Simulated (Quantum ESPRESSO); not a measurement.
# CaSe (Fm-3m): a volume series of phonon spectra, part 3 of 8

Wanted: mode Grüneisen parameters of CaSe and a free-energy fit over volumes.

Measurements to reproduce:
- heat capacity C_P per formula unit 48.1 J/mol/K near room temperature (given in “High-Throughput Prediction of Finite-Temperature Properties using the Quasi-Harmonic Approximation”, 2016, arXiv:1603.06924)

Quantum ESPRESSO 7.5; DFT LDA, scalar-relativistic, plane waves, PseudoDojo norm-conserving pseudopotentials.

So far. Step 2 (Probe on a coarse mesh): The start is under -3.2 GPa at this level and looks like an insulator or semiconductor on this mesh. Step 3 (Finding the static equilibrium): After the last step pw.x solved the final cell once more on a basis chosen for it, which moves the energy without moving the atoms.

The database entry behind the starting cell differs from later determinations by our own check (0.1 to 0.3 % short, probably kX units), so it need not match the best structure at ambient conditions.

## Step 4: Ground state at this cell

A tight ground state at this cell gives the energy of this member; its pressure is the stress at this cutoff, which can carry an offset from the finite basis.

scf.in reads:

```
 &control
    calculation='scf',
    prefix='x',
    outdir='./tmp',
    pseudo_dir='./pseudo',
    tprnfor=.true.,
    tstress=.true.,
 /
 &system
    ibrav=0,
    nat=2,
    ntyp=2,
    ecutwfc=86.0,
    occupations='fixed',
    nbnd=15,
 /
 &electrons
    conv_thr=1.0d-12,
    mixing_beta=0.7,
    electron_maxstep=100,
 /
ATOMIC_SPECIES
 Ca     40.0780  Ca.upf
 Se     78.9710  Se.upf
CELL_PARAMETERS angstrom
     0.000000000    2.894869606    2.894869606
     2.894869606    0.000000000    2.894869606
     2.894869606    2.894869606    0.000000000
ATOMIC_POSITIONS crystal
 Ca     0.000000000   0.000000000   0.000000000
 Se     0.500000000   0.500000000   0.500000000
K_POINTS automatic
 8 8 8 0 0 0
```

Started as:

```
OMP_NUM_THREADS=1 mpirun -n 4 pw.x -nk 4 -in scf.in > scf.out
```

What it wrote:

```text
[banner, memory and clock lines left out]
Program PWSCF v.7.5

     Message from routine setup:
     using ibrav=0 with symmetry is DISCOURAGED, use correct ibrav instead

     G-vector sticks info

     bravais-lattice index     =            0
     lattice parameter (alat)  =       7.7365  a.u.
     unit-cell volume          =     327.4263 (a.u.)^3
     number of atoms/cell      =            2
     number of atomic types    =            2
     number of electrons       =        26.00
     number of Kohn-Sham states=           15
     kinetic-energy cutoff     =      86.0000  Ry
     charge density cutoff     =     344.0000  Ry
     scf convergence threshold =      1.0E-12
     mixing beta               =       0.7000
     number of iterations used =            8  plain     mixing
     Exchange-correlation= SLA  PW   NOGX NOGC
                           (   1   4   0   0   0   0   0)

     celldm(1)=   7.736470  celldm(2)=   0.000000  celldm(3)=   0.000000
     celldm(4)=   0.000000  celldm(5)=   0.000000  celldm(6)=   0.000000

     crystal axes: (cart. coord. in units of alat)
               a(1) = (   0.000000   0.707107   0.707107 )
               a(2) = (   0.707107   0.000000   0.707107 )
               a(3) = (   0.707107   0.707107   0.000000 )

     reciprocal axes: (cart. coord. in units 2 pi/alat)
               b(1) = ( -0.707107  0.707107  0.707107 )
               b(2) = (  0.707107 -0.707107  0.707107 )
               b(3) = (  0.707107  0.707107 -0.707107 )

     PseudoPot. # 1 for Ca read from file:
     ./pseudo/Ca.upf
     Pseudo is Norm-conserving + core correction, Zval = 10.0
     Using radial grid of 1724 points,  6 beta functions with:
                l(1) =   0
                l(2) =   0
                l(3) =   1
                l(4) =   1
                l(5) =   2
                l(6) =   2

     PseudoPot. # 2 for Se read from file:
     ./pseudo/Se.upf
     Pseudo is Norm-conserving + core correction, Zval = 16.0
     Using radial grid of 1198 points,  6 beta functions with:
                l(1) =   0
                l(2) =   0
                l(3) =   1
                l(4) =   1
                l(5) =   2
                l(6) =   2

     atomic species   valence    mass     pseudopotential
     Ca               10.00    40.07800     Ca( 1.00)
     Se               16.00    78.97100     Se( 1.00)

     48 Sym. Ops., with inversion, found

   Cartesian axes

     site n.     atom                  positions (alat units)
         1        Ca     tau(   1) = (   0.0000000   0.0000000   0.0000000  )
         2        Se     tau(   2) = (   0.7071068   0.7071068   0.7071068  )

     number of k points=    29
                       cart. coord. in units 2pi/alat
        k(    1) = (   0.0000000   0.0000000   0.0000000), wk =   0.0039062
        k(    2) = (   0.0883883   0.0883883  -0.0883883), wk =   0.0312500
        k(    3) = (   0.1767767   0.1767767  -0.1767767), wk =   0.0312500
        k(    4) = (   0.2651650   0.2651650  -0.2651650), wk =   0.0312500
        k(    5) = (  -0.3535534  -0.3535534   0.3535534), wk =   0.0156250
        k(    6) = (   0.1767767   0.0000000   0.0000000), wk =   0.0234375
        k(    7) = (   0.2651650   0.0883883  -0.0883883), wk =   0.0937500
        k(    8) = (   0.3535534   0.1767767  -0.1767767), wk =   0.0937500
        k(    9) = (  -0.2651650  -0.4419417   0.4419417), wk =   0.0937500
        k(   10) = (  -0.1767767  -0.3535534   0.3535534), wk =   0.0937500
        k(   11) = (  -0.0883883  -0.2651650   0.2651650), wk =   0.0937500
        k(   12) = (   0.0000000  -0.1767767   0.1767767), wk =   0.0468750
        k(   13) = (   0.3535534   0.0000000   0.0000000), wk =   0.0234375
        k(   14) = (   0.4419417   0.0883883  -0.0883883), wk =   0.0937500
        k(   15) = (  -0.1767767  -0.5303301   0.5303301), wk =   0.0937500
        k(   16) = (  -0.0883883  -0.4419417   0.4419417), wk =   0.0937500
[...]
k(   22) = (   0.3535534   0.1767767   0.0000000), wk =   0.0937500
        k(   23) = (  -0.2651650  -0.4419417   0.6187184), wk =   0.1875000
        k(   24) = (  -0.1767767  -0.3535534   0.5303301), wk =   0.0937500
        k(   25) = (  -0.1767767  -0.5303301   0.7071068), wk =   0.0937500
        k(   26) = (  -0.0883883  -0.4419417   0.6187184), wk =   0.1875000
        k(   27) = (   0.0000000  -0.3535534   0.5303301), wk =   0.0937500
        k(   28) = (  -0.7071068   0.1767767  -0.0000000), wk =   0.0468750
        k(   29) = (  -0.7071068   0.3535534   0.0000000), wk =   0.0234375

     Dense  grid:    35341 G-vectors     FFT dimensions: (  45,  45,  45)

     Initial potential from superposition of free atoms

     starting charge      25.9956, renormalised to      26.0000
     Starting wfcs are   14 randomized atomic wfcs +    1 random wfcs

     per-process dynamical memory:    32.3 Mb

     Self-consistent Calculation

     iteration #  1     ecut=    86.00 Ry     beta= 0.70
     Davidson diagonalization with overlap
     ethr =  1.00E-02,  avg # of iterations =  7.3

     Threshold (ethr) on eigenvalues was too large:
     Diagonalizing with lowered threshold

     Davidson diagonalization with overlap
     ethr =  2.08E-04,  avg # of iterations =  6.2

     total energy              =    -320.01267337 Ry
     estimated scf accuracy    <       0.03795811 Ry

     iteration #  2     ecut=    86.00 Ry     beta= 0.70
     Davidson diagonalization with overlap
     ethr =  1.46E-04,  avg # of iterations =  4.4

     total energy              =    -320.01928725 Ry
     estimated scf accuracy    <       0.00802754 Ry

     iteration #  3     ecut=    86.00 Ry     beta= 0.70
     Davidson diagonalization with overlap
     ethr =  3.09E-05,  avg # of iterations =  4.6

     total energy              =    -320.02154175 Ry
     estimated scf accuracy    <       0.00041092 Ry

     iteration #  4     ecut=    86.00 Ry     beta= 0.70
     Davidson diagonalization with overlap
     ethr =  1.58E-06,  avg # of iterations =  7.5

     total energy              =    -320.02161064 Ry
     estimated scf accuracy    <       0.00001332 Ry

     iteration #  5     ecut=    86.00 Ry     beta= 0.70
     Davidson diagonalization with overlap
     ethr =  5.12E-08,  avg # of iterations =  5.1

     total energy              =    -320.02161800 Ry
     estimated scf accuracy    <       0.00000165 Ry

     iteration #  6     ecut=    86.00 Ry     beta= 0.70
     Davidson diagonalization with overlap
     ethr =  6.35E-09,  avg # of iterations =  4.1

     total energy              =    -320.02161854 Ry
     estimated scf accuracy    <       0.00000051 Ry

     iteration #  7     ecut=    86.00 Ry     beta= 0.70
     Davidson diagonalization with overlap
     ethr =  1.97E-09,  avg # of iterations =  3.4

     total energy              =    -320.02161864 Ry
     estimated scf accuracy    <          3.9E-09 Ry

     iteration #  8     ecut=    86.00 Ry     beta= 0.70
     Davidson diagonalization with overlap
     c_bands:  1 eigenvalues not converged
     ethr =  1.48E-11,  avg # of iterations =  6.7

     total energy              =    -320.02161864 Ry
     estimated scf accuracy    <          8.6E-10 Ry

     iteration #  9     ecut=    86.00 Ry     beta= 0.70
     Davidson diagonalization with overlap
     ethr =  3.32E-12,  avg # of iterations =  2.6

     total energy              =    -320.02161864 Ry
     estimated scf accuracy    <          3.0E-10 Ry

     iteration # 10     ecut=    86.00 Ry     beta= 0.70
     Davidson diagonalization with overlap
     ethr =  1.15E-12,  avg # of iterations =  3.8

     total energy              =    -320.02161864 Ry
     estimated scf accuracy    <          8.5E-12 Ry

     iteration # 11     ecut=    86.00 Ry     beta= 0.70
     Davidson diagonalization with overlap
     ethr =  1.00E-13,  avg # of iterations =  4.4

     End of self-consistent calculation

          k = 0.0000 0.0000 0.0000 (  4477 PWs)   bands (ev):

   -38.2651 -38.2651 -38.2555 -38.2555 -38.2555 -31.2836 -12.5241 -12.5241
   -12.5241  -4.1838   7.9166   7.9166   7.9166  11.3614  11.4374

          k = 0.0884 0.0884-0.0884 (  4423 PWs)   bands (ev):

   -38.2651 -38.2651 -38.2555 -38.2554 -38.2554 -31.2821 -12.5489 -12.5255
   -12.5255  -4.0739   7.0714   7.6335   7.6335  11.4115  11.6702

          k = 0.1768 0.1768-0.1768 (  4420 PWs)   bands (ev):

   -38.2651 -38.2651 -38.2554 -38.2554 -38.2554 -31.2784 -12.6077 -12.5290
   -12.5290  -3.7943   5.7262   7.1064   7.1064  11.5222  12.2338

          k = 0.2652 0.2652-0.2652 (  4419 PWs)   bands (ev):

   -38.2651 -38.2651 -38.2554 -38.2553 -38.2553 -31.2747 -12.6648 -12.5325
   -12.5325  -3.4893   4.7088   6.6987   6.6987  11.9333  12.9750

          k =-0.3536-0.3536 0.3536 (  4446 PWs)   bands (ev):

   -38.2651 -38.2651 -38.2554 -38.2553 -38.2553 -31.2732 -12.6881 -12.5340
   -12.5340  -3.3533   4.3299   6.5514   6.5514  12.3981  13.4107

          k = 0.1768 0.0000 0.0000 (  4440 PWs)   bands (ev):

   -38.2652 -38.2651 -38.2555 -38.2554 -38.2554 -31.2815 -12.5469 -12.5307
   -12.5307  -4.0447   6.8143   7.6525   7.6525  11.0699  11.8705

          k = 0.2652 0.0884-0.0884 (  4416 PWs)   bands (ev):

   -38.2652 -38.2651 -38.2555 -38.2554 -38.2554 -31.2786 -12.5891 -12.5369
   -12.5334  -3.8412   5.9193   7.1656   7.2906  11.0518  12.2424

          k = 0.3536 0.1768-0.1768 (  4414 PWs)   bands (ev):

   -38.2652 -38.2651 -38.2554 -38.2553 -38.2553 -31.2749 -12.6427 -12.5404
   -12.5388  -3.5660   5.0419   6.6280   6.8638  11.4366  12.9275

          k =-0.2652-0.4419 0.4419 (  4409 PWs)   bands (ev):

   -38.2652 -38.2651 -38.2554 -38.2553 -38.2553 -31.2727 -12.6745 -12.5460
   -12.5393  -3.3812   4.5426   6.3775   6.5998  12.1287  13.3664

          k =-0.1768-0.3536 0.3536 (  4415 PWs)   bands (ev):

   -38.2652 -38.2651 -38.2554 -38.2553 -38.2553 -31.2732 -12.6676 -12.5501
   -12.5341  -3.4159   4.6376   6.4480   6.5874  12.2610  13.0118

          k =-0.0884-0.2652 0.2652 (  4414 PWs)   bands (ev):

   -38.2652 -38.2651 -38.2554 -38.2554 -38.2553 -31.2761 -12.6268 -12.5478
   -12.5279  -3.6449   5.2973   6.8090   6.8311  11.8542  13.0830

          k = 0.0000-0.1768 0.1768 (  4415 PWs)   bands (ev):

   -38.2651 -38.2651 -38.2554 -38.2554 -38.2554 -31.2798 -12.5773 -12.5379
   -12.5244  -3.9147   6.2618   7.2520   7.3383  11.6936  12.0918

          k = 0.3536 0.0000 0.0000 (  4432 PWs)   bands (ev):

   -38.2652 -38.2651 -38.2555 -38.2553 -38.2553 -31.2766 -12.5934 -12.5469
   -12.5469  -3.7626   5.5983   7.2411   7.2411  10.3717  12.4594

          k = 0.4419 0.0884-0.0884 (  4419 PWs)   bands (ev):

   -38.2653 -38.2651 -38.2555 -38.2553 -38.2553 -31.2736 -12.6231 -12.5560
   -12.5531  -3.6013   5.2357   6.7604   6.9916  10.4719  13.0980

          k =-0.1768-0.5303 0.5303 (  4415 PWs)   bands (ev):

   -38.2653 -38.2651 -38.2554 -38.2553 -38.2552 -31.2713 -12.6449 -12.5715
   -12.5520  -3.4468   5.0346   6.1481   6.7228  11.1384  13.5988

          k =-0.0884-0.4419 0.4419 (  4401 PWs)   bands (ev):

   -38.2653 -38.2651 -38.2554 -38.2553 -38.2553 -31.2711 -12.6461 -12.5846
   -12.5442  -3.3930   4.9653   5.9451   6.5813  12.1461  13.0336

          k = 0.0000-0.3536 0.3536 (  4403 PWs)   bands (ev):

[...]
k = 0.5303-0.0000 0.0000 (  4404 PWs)   bands (ev):

[...]
k =-0.0884-0.6187 0.6187 (  4399 PWs)   bands (ev):

[...]
k = 0.0000-0.5303 0.5303 (  4392 PWs)   bands (ev):

[...]
k =-0.7071 0.0000 0.0000 (  4360 PWs)   bands (ev):

[...]
k = 0.3536 0.1768 0.0000 (  4423 PWs)   bands (ev):

   -38.2652 -38.2651 -38.2555 -38.2553 -38.2553 -31.2756 -12.6158 -12.5553
   -12.5358  -3.6587   5.3831   6.8481   6.8920  11.1464  12.6122

          k =-0.2652-0.4419 0.6187 (  4408 PWs)   bands (ev):

   -38.2652 -38.2651 -38.2554 -38.2553 -38.2553 -31.2726 -12.6442 -12.5671
   -12.5424  -3.4678   4.9805   6.3257   6.6274  11.6673  13.1459

          k =-0.1768-0.3536 0.5303 (  4392 PWs)   bands (ev):

   -38.2652 -38.2651 -38.2554 -38.2553 -38.2553 -31.2713 -12.6566 -12.5694
   -12.5469  -3.3858   4.8277   6.1173   6.5289  12.3193  12.6062

          k =-0.1768-0.5303 0.7071 (  4426 PWs)   bands (ev):

   -38.2653 -38.2650 -38.2555 -38.2553 -38.2552 -31.2713 -12.6313 -12.5728
   -12.5597  -3.5062   5.1891   6.5336   6.6233  10.6834  13.0159

          k =-0.0884-0.4419 0.6187 (  4398 PWs)   bands (ev):

   -38.2653 -38.2651 -38.2554 -38.2553 -38.2552 -31.2700 -12.6277 -12.5922
   -12.5633  -3.4269   5.3340   5.9198   6.4605  11.4259  13.0231

          k = 0.0000-0.3536 0.5303 (  4405 PWs)   bands (ev):

   -38.2653 -38.2651 -38.2554 -38.2554 -38.2552 -31.2706 -12.6293 -12.5961
   -12.5537  -3.4100   5.2147   5.8858   6.4558  12.3431  12.3983

          k =-0.7071 0.1768-0.0000 (  4392 PWs)   bands (ev):

   -38.2654 -38.2650 -38.2555 -38.2552 -38.2552 -31.2694 -12.6292 -12.5801
   -12.5751  -3.4784   5.3464   6.4330   6.4538  10.5181  13.0755

          k =-0.7071 0.3536 0.0000 (  4388 PWs)   bands (ev):

   -38.2653 -38.2651 -38.2554 -38.2554 -38.2552 -31.2695 -12.6046 -12.6046
   -12.5802  -3.4189   5.7637   5.7637   6.0639  12.2247  12.2247

     highest occupied, lowest unoccupied level (ev):     7.9166    9.6293

!    total energy              =    -320.02161864 Ry
     estimated scf accuracy    <          9.2E-13 Ry

     The total energy is the sum of the following terms:
     one-electron contribution =    -164.96346603 Ry
     hartree contribution      =      88.41881369 Ry
     xc contribution           =     -62.42207744 Ry
     ewald contribution        =    -181.05488886 Ry

     convergence has been achieved in  11 iterations

     Forces acting on atoms (cartesian axes, Ry/au):

     atom    1 type  1   force =     0.00000000    0.00000000    0.00000000
     atom    2 type  2   force =     0.00000000    0.00000000   -0.00000000

     Total force =     0.000000     Total SCF correction =     0.000000

     Computing stress (Cartesian axis) and pressure

          total   stress  (Ry/bohr**3)                   (kbar)     P=       -0.04
  -0.00000027   0.00000000   0.00000000           -0.04        0.00        0.00
   0.00000000  -0.00000027   0.00000000            0.00       -0.04        0.00
   0.00000000   0.00000000  -0.00000027            0.00        0.00       -0.04

     XML data file, charge density, pseudopotentials, collected wavefunctions
```

Run time: 7.4 s. Hardware: 4 MPI ranks of Intel Xeon 6975P-C (Granite Rapids), shared host.

On a basis chosen for the relaxed cell the pressure is -0.004 GPa, small enough for phonons.

(Part 3 of 8 ends here.)

[Logs are printed without paths, hosts, clocks, repeated set-up lines and the standing remarks that a program may print on its own settings, such as how far it seeks lower states.]

[Hosts, paths, dates, database ids (printed as entryN), source tags and the programs' standing remarks are cut or masked in the printed files.]

[A step with changed settings may run another functional than the one named; its input shows which.]

[Of the runs on displaced cells, only some may be shown.]
